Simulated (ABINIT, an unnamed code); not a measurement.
# ZnGa2S4 (P-42m): one start, several treatments of the self-energy, part 2 of 2

Aim: compare treatments of exchange, screening and correlation for the gap of ZnGa2S4 (P-42m).

ABINIT 10.8.3; LDA and many-body steps on it, plane waves. Known limits of the many-body steps: not at the basis limit; no spin-orbit coupling; coarse k mesh.

So far. Step 4 (G0W0, Godby-Needs plasmon pole): The gap on the mesh goes from 1.82 eV to 3.25 eV, a correction of +1.42 eV. Step 5 (G0W0, Engel-Farid plasmon pole): Against G0W0 in ABINIT (2×2×2 mesh, 177 bands, screening to 141.5 eV, Godby-Needs plasmon pole), the gap moves by +0.002 eV.

## (6) G0W0, Hybertsen-Louie plasmon pole

Level of this step: G0W0 on LDA, plane waves, norm-conserving pseudopotentials (ABINIT).

Contents of run.abi:

```
acell 3*1.0 Angstrom
rprim 
  5.194523920000 0.000000000000 0.000000000000
  0.000000000000 5.194523920000 0.000000000000
  0.000000000000 0.000000000000 5.368694140000
ntypat 3
znucl 30 31 16
natom 7
typat 1 2 2 3 3 3 3
xred 
  0.000000000000 0.000000000000 0.000000000000
  0.000000000000 0.500000000000 0.500000000000
  0.500000000000 0.000000000000 0.500000000000
  0.737674620000 0.737674620000 0.244756070000
  0.262325380000 0.262325380000 0.244756070000
  0.262325380000 0.737674620000 0.755243930000
  0.737674620000 0.262325380000 0.755243930000
pp_dirpath "pseudos"
pseudos "Zn.upf, Ga.upf, S.upf"
ecut 45
ngkpt 2 2 2
nshiftk 1
shiftk 0 0 0
kptopt 1
chksymbreak 0
istwfk *1
occopt 1
irdwfk 1
optdriver 4
nband 177
gwcalctyp 0
ecutsigx 45
symsigma 1
nkptgw 1
kptgw 
  0.0000000000 0.0000000000 0.0000000000
bdgw 
  42 45
ecuteps 5.2
irdscr 1
ppmodel 2
indata_prefix "in"
outdata_prefix "out"
tmpdata_prefix "tmp"
```

Command:

```console
OMP_NUM_THREADS=1 mpirun -n 4 abinit run.abi > log
```

Numbers of over 12 decimals in the logs are rounded to 6 here.

The program printed:

```text
.Version 10.8.3 of ABINIT. v10.8.2 released Aug 2026.

 Symmetries : space group P-4 2 m (#111); Bravais tP (primitive tetrag.)
[... echo of the input left out ...]
== DATASET  1 ==================================================================
-   mpi_nproc: 4, omp_nthreads: 1 (-1 if OMP is not activated)

--- !DatasetInfo
iteration_state: {dtset: 1, }
dimensions: {natom: 7, nkpt: 6, mband: 177, nsppol: 1, nspinor: 1, nspden: 1, mpw: 14128, }
cutoff_energies: {ecut:  45.0, pawecutdg:  -1.0, }
[...]
43   3.400 -14.285 -17.205   2.012   0.859  -0.165 -15.065  -0.779   2.620
       44   5.223 -12.766  -8.089  -3.883   0.867  -0.153 -12.078   0.688   5.911
       45   6.071 -12.598  -8.014  -3.825   0.868  -0.152 -11.939   0.659   6.730

== END DATASET(S) ==============================================================
================================================================================

 -outvars: echo values of variables after computation  --------
           etotal      0.0000000000E+00
            nband         177
             nkpt           6
          spgroup         111
 [... the other variables as echoed above ...]

 Calculation completed.
```

This step gave:

| Property | Result |
| --- | --- |
| G0W0 gap on the points computed | 3.291 eV |
| starting gap on the mesh | 1.823 eV |
| k of the valence top | 0, 0, 0 |
| k of the conduction bottom | 0, 0, 0 |
| least direct G0W0 gap on the computed points | 3.291 eV |

Against G0W0 in ABINIT (2×2×2 mesh, 177 bands, screening to 141.5 eV, Godby-Needs plasmon pole), the gap moves by +0.046 eV.

## (7) One-shot Hartree-Fock

This step: one-shot Hartree-Fock on LDA, plane waves, norm-conserving pseudopotentials.

Changes to run.abi since step 6:

```diff
@@ -29,4 +29,4 @@
 optdriver 4
-nband 177
-gwcalctyp 0
+nband 47
+gwcalctyp 5
 ecutsigx 45
@@ -38,5 +38,4 @@
   42 45
-ecuteps 5.2
-irdscr 1
-ppmodel 2
+ixc_sigma 40
+fftgw 31
 indata_prefix "in"
```

The program printed:

```text
.Version 10.8.3 of ABINIT. v10.8.2 released Aug 2026.

 Symmetries : space group P-4 2 m (#111); Bravais tP (primitive tetrag.)
[... echo of the input left out ...]
== DATASET  1 ==================================================================
-   mpi_nproc: 4, omp_nthreads: 1 (-1 if OMP is not activated)

--- !DatasetInfo
iteration_state: {dtset: 1, }
dimensions: {natom: 7, nkpt: 6, mband: 47, nsppol: 1, nspinor: 1, nspden: 1, mpw: 14128, }
cutoff_energies: {ecut:  45.0, pawecutdg:  -1.0, }
[...]
43   3.400 -14.285 -17.205   0.000   1.000   0.000 -17.205  -2.919   0.480
       44   5.223 -12.766  -8.089   0.000   1.000   0.000  -8.089   4.677   9.900
       45   6.071 -12.598  -8.014   0.000   1.000   0.000  -8.014   4.583  10.654

== END DATASET(S) ==============================================================
================================================================================

 -outvars: echo values of variables after computation  --------
           etotal      0.0000000000E+00
            nband          47
             nkpt           6
          spgroup         111
 [... the other variables as echoed above ...]

 Calculation completed.
```

This step gave:

```
quasiparticle gap on the points computed              : 9.42 eV
starting gap on the mesh                              : 1.823 eV
k of the valence top                                  : 0, 0, 0
k of the conduction bottom                            : 0, 0, 0
least direct quasiparticle gap on the computed points : 9.42 eV
```

Against G0W0 in ABINIT (2×2×2 mesh, 177 bands, screening to 141.5 eV, Godby-Needs plasmon pole), the gap moves by +6.175 eV.

## (8) The runs together

```csv
run,mesh,bands,screening cutoff (eV),DFT gap (eV),gap on the mesh (eV),direct (eV),ε∞ used
"G0W0, Godby-Needs plasmon pole",2×2×2,177,141.5,1.823,3.245,3.245,9.45
"G0W0, Engel-Farid plasmon pole",2×2×2,177,141.5,1.823,3.247,3.247,9.45
"G0W0, Hybertsen-Louie plasmon pole",2×2×2,177,141.5,1.823,3.291,3.291,9.45
one-shot Hartree-Fock,2×2×2,-,-,1.823,9.420,9.420,-
```

## (9) Summary of results

| Quantity | Value |
| --- | --- |
| G0W0, Godby-Needs plasmon pole | 3.245 eV |
| G0W0, Engel-Farid plasmon pole | 3.247 eV |
| G0W0, Hybertsen-Louie plasmon pole | 3.291 eV |
| one-shot Hartree-Fock | 9.420 eV |
| known limits | not at the basis limit; no spin-orbit coupling; coarse k mesh |

**Reading.** G0W0, Engel-Farid plasmon pole: +0.002 eV against G0W0, Godby-Needs plasmon pole. G0W0, Hybertsen-Louie plasmon pole: +0.046 eV against G0W0, Godby-Needs plasmon pole. One-shot Hartree-Fock: +6.175 eV against G0W0, Godby-Needs plasmon pole. Bare exchange alone opens the gap to 9.42 eV; against G0W0, correlation takes back 6.17 eV. Bands and cutoff are finite, so the gap is not at the basis limit. The miss can reach some tenths of an eV and take either sign; the mesh is an error of its own. In the G0W0 runs levels were corrected at 1 k point alone, so a gap called «on the mesh» is the least over those, and an edge elsewhere would be missed. The 2×2×2 mesh is coarse for this cell, which bears on the long-range parts of exchange and screening. The many-body steps are scalar-relativistic: spin-orbit coupling is not in them.

[Paths, hosts, dates, memory and timing lines, banners, echoed tables and standing remarks are left out of the program output.]

[Logs are printed without paths, hosts, clocks, repeated set-up lines and the standing remarks that a program may print on its own settings, such as how far it seeks lower states.]

[Runs of the session that timed out or met a known fault of the program may be left out.]

[Hosts, paths, dates, database ids (printed as entryN), source tags and the programs' standing remarks are cut or masked in the printed files.]

[G0W0 gaps are taken among the corrected bands and points alone; a level outside them can change the order at an edge.]

[Where the unnamed code stands beside ABINIT at settings called matched, ABINIT's density can come from a denser mesh and the files from another edition; pairs whose starting gaps differed by over 0.03 eV were left out, so agreement reads better than it is.]
